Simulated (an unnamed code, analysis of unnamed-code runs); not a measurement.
**CsBr (Pm-3m), nudged elastic band: V_Br hop (4.2 Å) (q = +1)**

How high is the barrier when Br changes place in CsBr (Pm-3m)? The case: V_Br hop (4.2 Å), charge +1, in a cell of 54 host atoms with 1 Br taken out.

Program: the unnamed code. Level of theory: plane-wave PAW DFT, PBEsol; nudged elastic band between two relaxed defect structures at fixed charge in a uniform background; PAW set soft_1. Results are calculated unless marked as measured.

Most raw output is cut from this account.

### 1. The structure

The cell holds 53 atoms: 27 Cs and 26 Br. Cell: a = 12.728 Å, b = 12.728 Å, c = 12.728 Å, α = 90.0°, β = 90.0°, γ = 90.0°. It derives from CsBr (space group Pm-3m). Nearest the centre at fractional (0.500, 0.667, 0.500): Br33 at 2.12 Å, Cs52 at 3.00 Å, Cs34 at 3.00 Å, Cs50 at 3.00 Å, Cs32 at 3.00 Å, Br16 at 4.74 Å, Br31 at 4.74 Å, Br35 at 4.74 Å. The cell carries charge +1.

The cell's shortest repeat is 12.7 Å.

### 2. Relaxation of the start point, charge +1

A barrier is counted from a minimum, so both ends are relaxed first. Small random displacements break the symmetry of the ideal sites, so that the defect can distort if it gains by it. The charge of +1 is set by the electron count, and a uniform background keeps the cell neutral.

Input file qp1.start/input.yaml:

```yaml
crystal:
  lattice:
    - [12.72793179, 0.0, 0.0]
    - [0.0, 12.72793179, 0.0]
    - [0.0, 0.0, 12.72793179]
  atoms:
    - { symbol: Cs, position: [0.0, 0.0, 0.0] }
    - { symbol: Br, position: [0.16666667, 0.16666667, 0.16666667] }
    - { symbol: Cs, position: [0.0, 0.0, 0.33333333] }
    - { symbol: Br, position: [0.16666667, 0.16666667, 0.5] }
    - { symbol: Cs, position: [0.0, 0.0, 0.66666667] }
    - { symbol: Br, position: [0.16666667, 0.16666667, 0.83333333] }
    - { symbol: Cs, position: [0.0, 0.33333333, 0.0] }
    - { symbol: Br, position: [0.16666667, 0.5, 0.16666667] }
[... 41 atom lines left out ...]
    - { symbol: Cs, position: [0.66666667, 0.66666667, 0.33333333] }
    - { symbol: Br, position: [0.83333333, 0.83333333, 0.5] }
    - { symbol: Cs, position: [0.66666667, 0.66666667, 0.66666667] }
    - { symbol: Br, position: [0.83333333, 0.83333333, 0.83333333] }
total_charge: 1
basis:
  ecutwfc: 420
  xc_grid: 2
hamiltonian:
  xc: pbesol
  pseudopotentials: { kind: paw, paw: { folder: soft_1 }, xc_functional: pbe }
kpoints:
  mp_grid: { grid: [1, 1, 1], shift: [0.25, 0.25, 0.25] }
scf:
  occupations: { method: fixed }
  max_iter: 150
output:
  forces: true
relax:
  f_tol: 0.02
  max_steps: 70
  random_displacement: { amplitude: 0.03, seed: 6938 }
```

Launch:

```
dft run input.yaml --threads 4 --pin off --max-ram 8478MiB --backend cpu --events-out ev --progress --plain --runs-dir out
```

Run time: 78 s. Hardware: 4 threads of Arm Neoverse V1, shared host; peak memory 2.7 GiB; 5 min of CPU time.

Step by step:

```
step  energy less that of the first step (eV)  largest force component (eV/Å)
   1                                   0.0000                          0.2733
   2                                  -0.3223                          0.1115
   3                                  -0.3681                          0.0298
   4                                  -0.3699                          0.0048
```

The atoms that moved most (Å, from the sites as typed, ahead of the random displacement, the mean shift of all atoms taken out):

```csv
atom,dx,dy,dz,length
Cs50,0.101,0.101,-0.102,0.176
Cs34,-0.101,0.102,0.101,0.175
Cs27,-0.102,-0.101,-0.101,0.175
Cs46,0.101,-0.101,0.101,0.175
Cs28,-0.101,-0.101,0.101,0.175
Cs44,0.101,-0.101,-0.101,0.175
Cs32,-0.100,0.100,-0.101,0.174
Cs52,0.101,0.101,0.101,0.174
```

Neighbours of Br33 at the end:

```csv
atom,distance (Å)
Cs32,3.649
Cs52,3.649
Cs34,3.649
Cs50,3.649
Cs21,3.770
Cs38,3.771
Cs40,3.771
Cs23,3.771
```

Read from the output:

| Item | Value |
| --- | --- |
| free energy | -222068.0309 eV |
| r.m.s. move of the farther half of the atoms | 0.006574 Å |
| largest move from the ideal geometry of this structure, a common shift of the far atoms taken out | 0.1846 Å |

The relaxation gained 0.370 eV and ended with a largest force component of 0.0048 eV/Å.

### 3. Relaxation of the end point, charge +1

The end point is relaxed in the same cell and settings, so that the two energies compare. Atoms more than 3.2 Å from the middle of the hop start where the first relaxation left them, the nearer ones on or close to their ideal places, with small random displacements.

Input file qp1.end/input.yaml:

```yaml
crystal:
  lattice:
    - [12.72793179, 0.0, 0.0]
    - [0.0, 12.72793179, 0.0]
    - [0.0, 0.0, 12.72793179]
  atoms:
    - { symbol: Cs, position: [2.43e-05, 9.077e-05, -1.811e-05] }
    - { symbol: Br, position: [0.16597283, 0.16606206, 0.16593503] }
[... 7 atom lines left out ...]
    - { symbol: Br, position: [0.1797874, 0.5001696, 0.50002218] }
[... 5 atom lines left out ...]
    - { symbol: Br, position: [0.16652553, 0.83361817, 0.50000216] }
[... 9 atom lines left out ...]
    - { symbol: Br, position: [0.49998391, 0.50013224, 0.17965881] }
[... 2 atom lines left out ...]
    - { symbol: Br, position: [0.49999287, 0.50017035, 0.82028023] }
[... 2 atom lines left out ...]
    - { symbol: Cs, position: [0.33333333, 0.66666667, 0.33333333] }
    - { symbol: Br, position: [0.5, 0.5, 0.5] }
    - { symbol: Cs, position: [0.33333333, 0.66666667, 0.66666667] }
    - { symbol: Br, position: [0.49999512, 0.83363907, 0.83346491] }
[... 9 atom lines left out ...]
    - { symbol: Br, position: [0.82018615, 0.50016595, 0.49997783] }
[... 4 atom lines left out ...]
    - { symbol: Cs, position: [0.66666667, 0.66666667, 0.33333333] }
    - { symbol: Br, position: [0.83347506, 0.83362595, 0.49999926] }
    - { symbol: Cs, position: [0.66666667, 0.66666667, 0.66666667] }
    - { symbol: Br, position: [0.83399812, 0.83418042, 0.83404143] }
total_charge: 1
basis:
  ecutwfc: 420
  xc_grid: 2
hamiltonian:
  xc: pbesol
  pseudopotentials: { kind: paw, paw: { folder: soft_1 }, xc_functional: pbe }
kpoints:
  mp_grid: { grid: [1, 1, 1], shift: [0.25, 0.25, 0.25] }
scf:
  occupations: { method: fixed }
  max_iter: 150
output:
  forces: true
relax:
  f_tol: 0.02
  max_steps: 70
  random_displacement: { amplitude: 0.01, seed: 6938 }
```

Wall time 77 s (4 threads); peak memory 2.7 GiB; 5 min of CPU time.

Relaxation path:

```csv
step,energy less that of the first step (eV),largest force component (eV/Å)
1,0.0000,0.4811
2,-0.4714,0.1994
3,-0.5593,0.0381
4,-0.5619,0.0058
```

The atoms that moved most (Å, from the sites as typed, ahead of the random displacement):

| atom | dx | dy | dz | length |
| --- | --- | --- | --- | --- |
| Br22 | 0.000 | -0.336 | 0.000 | 0.336 |
| Cs50 | 0.101 | -0.104 | -0.101 | 0.177 |
| Cs32 | -0.101 | -0.104 | -0.101 | 0.177 |
| Cs34 | -0.101 | -0.104 | 0.101 | 0.177 |
| Cs52 | 0.101 | -0.104 | 0.101 | 0.177 |
| Cs27 | 0.104 | 0.096 | 0.104 | 0.176 |
| Cs44 | -0.104 | 0.095 | 0.104 | 0.175 |
| Cs46 | -0.104 | 0.096 | -0.104 | 0.175 |

Neighbours of Br33 at the end:

| atom | distance (Å) |
| --- | --- |
| Cs32 | 3.648 |
| Cs50 | 3.649 |
| Cs52 | 3.649 |
| Cs34 | 3.649 |
| Cs44 | 3.770 |
| Cs27 | 3.770 |
| Cs46 | 3.771 |
| Cs28 | 3.771 |

This step gave:

```
free energy                                                                                       : -222068.0309 eV
r.m.s. move of the farther half of the atoms                                                      : 0.006260 Å
largest move from the ideal geometry of this structure, a common shift of the far atoms taken out : 0.1856 Å
```

The relaxation gained 0.562 eV and ended with a largest force component of 0.0058 eV/Å. The end lies within 1 meV of the start.

### 4. Nudged elastic band, charge +1

5 movable images are laid between the ends on a pair-potential path, which keeps atoms from colliding in the first guess. Each image feels the true force across the path and a spring force along it. The highest image is set to climb to the top of the path.

This step: plane-wave PAW DFT, PBEsol; nudged elastic band between two relaxed defect structures at fixed charge in a uniform background; PAW set soft_1.

Input file qp1.neb/input.yaml:

```yaml
crystal:
  lattice:
    - [12.72793179, 0.0, 0.0]
    - [0.0, 12.72793179, 0.0]
    - [0.0, 0.0, 12.72793179]
  atoms:
    - { symbol: Cs, position: [-0.0002502, 0.00012203, -0.00013738] }
    - { symbol: Br, position: [0.16569834, 0.16609331, 0.16581576] }
    - { symbol: Cs, position: [-0.0002714, 0.00015987, 0.33307755] }
    - { symbol: Br, position: [0.16623036, 0.16670535, 0.49988119] }
    - { symbol: Cs, position: [-0.00027583, 0.00021221, 0.66662632] }
    - { symbol: Br, position: [0.16569917, 0.16615838, 0.83391116] }
    - { symbol: Cs, position: [-0.00025916, 0.33337678, -0.00014688] }
    - { symbol: Br, position: [0.16624932, 0.50014893, 0.16641955] }
    - { symbol: Cs, position: [-0.00031373, 0.33366756, 0.33336167] }
    - { symbol: Br, position: [0.17951291, 0.50020085, 0.49990291] }
    - { symbol: Cs, position: [-0.00027964, 0.33371715, 0.6663583] }
    - { symbol: Br, position: [0.16625958, 0.5001884, 0.83338328] }
    - { symbol: Cs, position: [-0.00027597, 0.66689915, -6.315e-05] }
    - { symbol: Br, position: [0.16573563, 0.83418456, 0.16585669] }
    - { symbol: Cs, position: [-0.00026763, 0.66665165, 0.33344109] }
    - { symbol: Br, position: [0.16625103, 0.83364942, 0.49988289] }
    - { symbol: Cs, position: [-0.00028975, 0.6667168, 0.66644177] }
    - { symbol: Br, position: [0.16567388, 0.83420537, 0.83392782] }
    - { symbol: Cs, position: [0.3329643, 0.00017809, -9.49e-05] }
    - { symbol: Br, position: [0.49972021, 0.16671656, 0.16642232] }
    - { symbol: Cs, position: [0.33325956, 0.00015053, 0.33340523] }
    - { symbol: Br, position: [0.4997252, 0.17995943, 0.49988833] }
    - { symbol: Cs, position: [0.33320807, 0.00021048, 0.66641531] }
    - { symbol: Br, position: [0.4997249, 0.16670274, 0.83338998] }
    - { symbol: Cs, position: [0.33326333, 0.33370271, -0.00012512] }
    - { symbol: Br, position: [0.49970941, 0.50016349, 0.17953954] }
    - { symbol: Cs, position: [0.32507975, 0.32555749, 0.32527988] }
    - { symbol: Cs, position: [0.32514282, 0.32560051, 0.67449276] }
    - { symbol: Br, position: [0.49971837, 0.5002016, 0.82016096] }
    - { symbol: Cs, position: [0.33322321, 0.66670113, -0.00011516] }
    - { symbol: Br, position: [0.49973394, 0.83366901, 0.16639625] }
    - { symbol: Cs, position: [0.32516274, 0.67473991, 0.32527321] }
    - { symbol: Br, position: [0.49971703, 0.82042299, 0.4998544] }
    - { symbol: Cs, position: [0.3251125, 0.6748249, 0.67450692] }
    - { symbol: Br, position: [0.49972063, 0.83367032, 0.83334564] }
    - { symbol: Cs, position: [0.66650577, 0.00019116, -0.00011256] }
    - { symbol: Br, position: [0.8337459, 0.16615532, 0.16584931] }
    - { symbol: Cs, position: [0.66622962, 0.00020697, 0.3333791] }
    - { symbol: Br, position: [0.833192, 0.16671142, 0.49986898] }
    - { symbol: Cs, position: [0.66620329, 0.00018242, 0.66638776] }
    - { symbol: Br, position: [0.83374951, 0.16612975, 0.83389561] }
    - { symbol: Cs, position: [0.6662334, 0.33369338, -0.00012232] }
    - { symbol: Br, position: [0.83319679, 0.50017831, 0.16638874] }
    - { symbol: Cs, position: [0.67429657, 0.32560065, 0.32527715] }
    - { symbol: Br, position: [0.81991165, 0.5001972, 0.49985856] }
    - { symbol: Cs, position: [0.67429393, 0.32559853, 0.67450889] }
    - { symbol: Br, position: [0.83321475, 0.50019366, 0.83336511] }
    - { symbol: Cs, position: [0.66621955, 0.6666896, -0.00016678] }
    - { symbol: Br, position: [0.83377492, 0.83418127, 0.16581303] }
    - { symbol: Cs, position: [0.67433308, 0.6748045, 0.32521634] }
    - { symbol: Br, position: [0.83320056, 0.8336572, 0.49987999] }
    - { symbol: Cs, position: [0.67429929, 0.67476182, 0.67444562] }
    - { symbol: Br, position: [0.83372363, 0.83421167, 0.83392216] }
total_charge: 1
basis:
  ecutwfc: 420
  xc_grid: 2
hamiltonian:
  xc: pbesol
  pseudopotentials: { kind: paw, paw: { folder: soft_1 }, xc_functional: pbe }
kpoints:
  mp_grid: { grid: [1, 1, 1], shift: [0.25, 0.25, 0.25] }
scf:
  occupations: { method: fixed }
  max_iter: 150
output:
  forces: true
neb:
  images: 5
  f_tol: 0.04
  climbing: true
  initial_path: idpp
  max_iterations: 45
  order_check: false
  final_atoms:
    - { symbol: Cs, position: [-0.00027115, 0.00012631, -0.00015651] }
    - { symbol: Br, position: [0.16575546, 0.16731361, 0.16588745] }
[... 7 atom lines left out ...]
    - { symbol: Br, position: [0.1662141, 0.49982898, 0.49987324] }
[... 15 atom lines left out ...]
    - { symbol: Br, position: [0.4997111, 0.49983892, 0.1663438] }
[... 2 atom lines left out ...]
    - { symbol: Br, position: [0.49971388, 0.49983741, 0.83335056] }
[... 1 atom line left out ...]
    - { symbol: Br, position: [0.49968195, 0.83338523, 0.17964986] }
    - { symbol: Cs, position: [0.32508161, 0.65871993, 0.32524232] }
    - { symbol: Br, position: [0.49970664, 0.51315319, 0.49983847] }
    - { symbol: Cs, position: [0.32509757, 0.65872446, 0.67447765] }
    - { symbol: Br, position: [0.49972573, 0.83338594, 0.82004945] }
[... 9 atom lines left out ...]
    - { symbol: Br, position: [0.83320548, 0.49983869, 0.49985528] }
[... 4 atom lines left out ...]
    - { symbol: Cs, position: [0.67432706, 0.65871531, 0.32522242] }
    - { symbol: Br, position: [0.82000853, 0.83338345, 0.49984279] }
    - { symbol: Cs, position: [0.67433123, 0.65872406, 0.6744509] }
    - { symbol: Br, position: [0.83321043, 0.833342, 0.83335817] }
```

Elapsed: 10 min, on 4 threads; peak memory 5.8 GiB.

The path, image by image:

```
image  path (Å)  energy (eV)     Br33: x, y, z (Å)
    0     0.000       0.0000  6.360, 10.442, 6.362
    1     0.679       0.1196   6.348, 9.812, 6.383
    2     1.358       0.3176   6.352, 9.160, 6.377
    3     2.039       0.4064   6.360, 8.486, 6.363
    4     2.720       0.3177   6.352, 7.814, 6.376
    5     3.398       0.1198   6.348, 7.161, 6.383
    6     4.077       0.0000   6.360, 6.531, 6.362
```

Numbers from this step:

- free energy: -222067.6245 eV
- barrier forward: 0.4064 eV
- barrier backward: 0.4064 eV
- end less start: 1.17e-5 eV
- hop length: 3.911 Å

Track of the atom that was set to move:

```csv
image,x (Å),y (Å),z (Å),nearest neighbour,distance (Å)
0,6.36,10.44,6.362,Cs,3.649
1,6.348,9.812,6.383,Cs,3.449
2,6.352,9.16,6.377,Cs,3.346
3,6.36,8.486,6.363,Cs,3.31
4,6.352,7.814,6.376,Cs,3.345
5,6.348,7.161,6.383,Cs,3.448
6,6.36,6.531,6.362,Cs,3.648
```

The band met its tolerance of 0.04 eV/Å after 4 iterations, with image 3 on top (the start counts as 0). Br33, which moves farthest between the ends, has 8 Cs at 3.65 to 3.77 Å nearest at the start and 4 Cs at 3.31 Å at the top.

### 5. Single point at the start point, PBEsol, denser k-mesh

Three single points on a mesh of more k-points (start, top, end) test the sampling. The start is shown; top and end are run alike.

This step: plane-wave PAW DFT, PBEsol; single point of a defect supercell on a structure of the PBEsol path; PAW set soft_1.

Input file qp1.start.mesh/input.yaml:

```yaml
crystal:
  lattice:
    - [12.72793179, 0.0, 0.0]
    - [0.0, 12.72793179, 0.0]
    - [0.0, 0.0, 12.72793179]
  atoms:
    - { symbol: Cs, position: [-0.0002502, 0.00012203, -0.00013738] }
    - { symbol: Br, position: [0.16569834, 0.16609331, 0.16581576] }
[... 7 atom lines left out ...]
    - { symbol: Br, position: [0.17951291, 0.50020085, 0.49990291] }
[... 15 atom lines left out ...]
    - { symbol: Br, position: [0.49970941, 0.50016349, 0.17953954] }
[... 2 atom lines left out ...]
    - { symbol: Br, position: [0.49971837, 0.5002016, 0.82016096] }
[... 1 atom line left out ...]
    - { symbol: Br, position: [0.49973394, 0.83366901, 0.16639625] }
    - { symbol: Cs, position: [0.32516274, 0.67473991, 0.32527321] }
    - { symbol: Br, position: [0.49971703, 0.82042299, 0.4998544] }
    - { symbol: Cs, position: [0.3251125, 0.6748249, 0.67450692] }
    - { symbol: Br, position: [0.49972063, 0.83367032, 0.83334564] }
[... 9 atom lines left out ...]
    - { symbol: Br, position: [0.81991165, 0.5001972, 0.49985856] }
[... 4 atom lines left out ...]
    - { symbol: Cs, position: [0.67433308, 0.6748045, 0.32521634] }
    - { symbol: Br, position: [0.83320056, 0.8336572, 0.49987999] }
    - { symbol: Cs, position: [0.67429929, 0.67476182, 0.67444562] }
    - { symbol: Br, position: [0.83372363, 0.83421167, 0.83392216] }
total_charge: 1
basis:
  ecutwfc: 420
  xc_grid: 2
hamiltonian:
  xc: pbesol
  pseudopotentials: { kind: paw, paw: { folder: soft_1 }, xc_functional: pbe }
kpoints:
  mp_grid: { grid: [2, 2, 2], shift: [0.5, 0.5, 0.5] }
scf:
  occupations: { method: fixed }
  max_iter: 150
output:
  forces: true
  eigenvalues: true
checkpoint:
  write: "../qp1.start.mesh.run"
  compress: false
  write_wavefunctions: false
  write_every: 100000
```

Run time: 2 min. Hardware: 4 threads; peak memory 5.3 GiB.

Numbers from this step:

- free energy: -222068.0309 eV

### 6. Barrier from single points, PBEsol, denser k-mesh

Analysis of the runs above: barrier from PBEsol single points on the PBEsol path; PAW set soft_1.

It gives:

```yaml
barrier_forward: 0.4064 eV
barrier_backward: 0.4064 eV
end_less_start: 1.16e-5 eV
```

This gives 0.406 eV against the band's 0.406 eV (backward 0.406 against 0.406 eV). This mesh holds only the band's own point and its sign variants, so it tests the average over those and no finer sampling.

### 7. Single point at the start point, r2SCAN

Three single points with a meta-GGA, at its higher cutoff of 500 eV, show what it does to the barrier on the path found. The start is shown; top and end are run alike.

This step: plane-wave PAW DFT, r2SCAN; single point of a defect supercell on a structure of the PBEsol path; PAW set soft_1.

qp1.start.r2scan/input.yaml, as its differences from qp1.start.mesh/input.yaml of step 5:

```diff
@@ -29,9 +29,9 @@
 basis:
-  ecutwfc: 420
+  ecutwfc: 500
   xc_grid: 2
 hamiltonian:
-  xc: pbesol
-  pseudopotentials: { kind: paw, paw: { folder: soft_1 }, xc_functional: pbe }
+  xc: r2scan
+  pseudopotentials: { kind: paw, paw: { folder: soft_1 } }
 kpoints:
-  mp_grid: { grid: [2, 2, 2], shift: [0.5, 0.5, 0.5] }
+  mp_grid: { grid: [1, 1, 1], shift: [0.25, 0.25, 0.25] }
 scf:
@@ -43,3 +43,3 @@
 checkpoint:
-  write: "../qp1.start.mesh.run"
+  write: "../qp1.start.r2scan.run"
   compress: false
```

Wall time 51 s (4 threads); peak memory 4 GiB.

Numbers from this step:

```yaml
free_energy: -226249.9901 eV
```

### 8. Barrier from single points, r2SCAN

Analysis of the runs above: barrier from r2SCAN single points on the PBEsol path; PAW set soft_1.

It gives:

| Quantity | Value |
| --- | --- |
| barrier forward | 0.5587 eV |
| barrier backward | 0.5588 eV |
| end less start | -4.05e-5 eV |

This gives 0.559 eV against the band's 0.406 eV.

(Continued in part 2 of 2.)

[Logs are printed without paths, hosts, clocks, repeated set-up lines and the standing remarks that a program may print on its own settings, such as how far it seeks lower states.]

[Hosts, paths, dates, database ids (printed as entryN), source tags and the programs' standing remarks are cut or masked in the printed files.]
